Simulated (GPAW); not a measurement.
# CrPbO3: what the settings do to the optical spectrum, part 2 of 2

Aim: to see which settings the spectrum of CrPbO3 depends on, and what each costs.

GPAW 26.7.0; DFT, LDA, plane-wave PAW (GPAW data sets), scalar-relativistic, RPA, optical limit.

So far. Step 6 (Local-field cutoff, 100 eV): The centre of weight of the strongest loss peak goes from 10.9 to 10.8 eV, at about the same cost with the bands' step included (this step alone took 17 s, against 14 s). Step 7 (Tetrahedron sum): The centre of weight of the strongest loss peak stays at 10.9 eV, at about the same cost with the bands' step included (this step alone took 21 s, against 14 s).

### Step 9. Dielectric function on the coarser mesh, 6×6×6

A change of the response mesh tests the sum over the zone.

This step: DFT, LDA, plane-wave PAW (GPAW data sets), scalar-relativistic, RPA, optical limit (GPAW 26.7.0).

File df.py:

```python
from gpaw.response.df import DielectricFunction

df = DielectricFunction('full.gpw', frequencies={'type': 'nonlinear', 'domega0': 0.03, 'omega2': 8},
                        ecut=80,
                        eta=0.1,
                        nbands=41,
                        rate=0.2,
                        txt='df.txt')
for direction in ['x']:
    df.get_dielectric_function(xc='RPA', direction=direction, filename=f'df_{direction}.csv')
```

The run is started by

```console
> OMP_NUM_THREADS=1 python df.py
```

Wall time 9.4 s (1 thread of Arm Neoverse V2, shared host); peak memory 0.45 GiB.

This step gave:

```
centre of weight of the strongest loss peak in the window : 10.88 eV
```

The sum runs over mesh points 0.27 Å⁻¹ apart with no interpolation, so peaks are partly noise of the mesh, and the Drude plasma energy, a sum over the Fermi surface, isn't converged.

The Im ε has structure finer than the step of the table below, so its rows give means over 0.25 eV, whole bins alone (the curve runs from 0.619 to 15.0 eV). Peaks (eV: height): base run 2.780: 9.30, 3.261: 9.82, 5.270: 8.33, 6.021: 7.40, 7.554: 7.01, 8.454: 6.19, 9.023: 5.43; dielectric function on the coarser mesh, 6×6×6 1.417: 6.53, 2.022: 7.07, 3.179: 11.2, 4.068: 9.32, 4.934: 9.27, 6.494: 8.48, 8.895: 6.59.

The runs together. Table of Im ε by photon energy; means over each step:

```
photon energy (eV)  base run  dielectric function on the coarser mesh, 6×6×6
              0.75      10.3                                            10.7
              1.00      5.86                                            5.96
              1.25      5.56                                            4.82
              1.50      4.88                                            5.47
              1.75      4.31                                            4.76
              2.00      5.09                                            6.66
              2.25      3.92                                            4.80
              2.50      5.80                                            4.31
              2.75      8.88                                            7.31
              3.00      8.09                                            9.89
              3.25      9.15                                            10.2
              3.50      7.09                                            6.93
              3.75      7.38                                            6.78
              4.00      6.93                                            8.01
              4.25      6.46                                            6.17
              4.50      6.37                                            5.00
              4.75      5.82                                            6.42
              5.00      6.87                                            8.42
              5.25      8.11                                            7.88
              5.50      7.88                                            6.97
              5.75      6.51                                            6.31
              6.00      7.07                                            5.84
              6.25      6.63                                            6.29
              6.50      6.83                                            7.91
              6.75      6.31                                            6.12
              7.00      5.51                                            5.90
              7.25      5.49                                            5.86
              7.50      6.58                                            6.33
              7.75      6.39                                            6.03
              8.00      5.50                                            5.63
              8.25      4.96                                            5.84
              8.50      5.66                                            4.44
              8.75      4.53                                            5.26
              9.00      4.85                                            4.66
              9.25      3.14                                            3.01
              9.50      2.69                                            2.64
              9.75      2.23                                            2.24
             10.00      1.65                                            1.68
             10.25      1.56                                            1.45
             10.50      1.34                                            1.50
             10.75      1.38                                            1.53
             11.00      1.54                                            1.43
             11.25      1.38                                            1.27
             11.50      1.39                                            1.46
             11.75      1.64                                            1.45
             12.00      1.75                                            1.75
             12.25      1.60                                            2.03
             12.50      1.78                                            1.86
             12.75      2.10                                            1.61
             13.00      2.21                                            2.00
             13.25      2.46                                            2.64
             13.50      3.15                                            3.29
             13.75      3.58                                            3.97
             14.00      3.47                                            3.61
             14.25      3.18                                            3.10
             14.50      3.29                                            2.93
             14.75      3.22                                            3.31
```

The centre of weight of the strongest loss peak stays at 10.9 eV, in 59 % of the base run's time with the bands' step included (this step alone took 9.4 s, against 14 s).

### Step 10. Results

```
centre of weight of the strongest loss peak in the window, first axis : 10.9 eV
```

What this shows: The centre of weight of the loss peak changes by under 1 % in “local-field cutoff, 100 eV”, “tetrahedron sum” and “dielectric function on the coarser mesh, 6×6×6”. The carriers' damping of 0.2 eV is typed, not computed; it shapes the response at the lowest energies. Spin-orbit coupling is left out although heavy atoms are present. The magnetic state comes from one start and need not be the lowest. In this version of GPAW the matrix elements of the optical limit are incomplete, which can lower ε − 1 by up to a tenth where first-row anions or d states rule, and shift it by more in d metals. GPAW's carrier term has the form −ωp²/(ω + i·rate)², which damps like twice the rate and fails at low energy, so the curves leave the lowest energies out. In the base run the sum runs over mesh points 0.20 Å⁻¹ apart with no interpolation, so peaks are partly noise of the mesh, and the Drude plasma energy, a sum over the Fermi surface, isn't converged.

[Machine, clock and banner lines and Python warnings are left out of the logs.]

[Logs are printed without paths, hosts, clocks, repeated set-up lines and the standing remarks that a program may print on its own settings, such as how far it seeks lower states.]

[Hosts, paths, dates, database ids (printed as entryN), source tags and the programs' standing remarks are cut or masked in the printed files.]
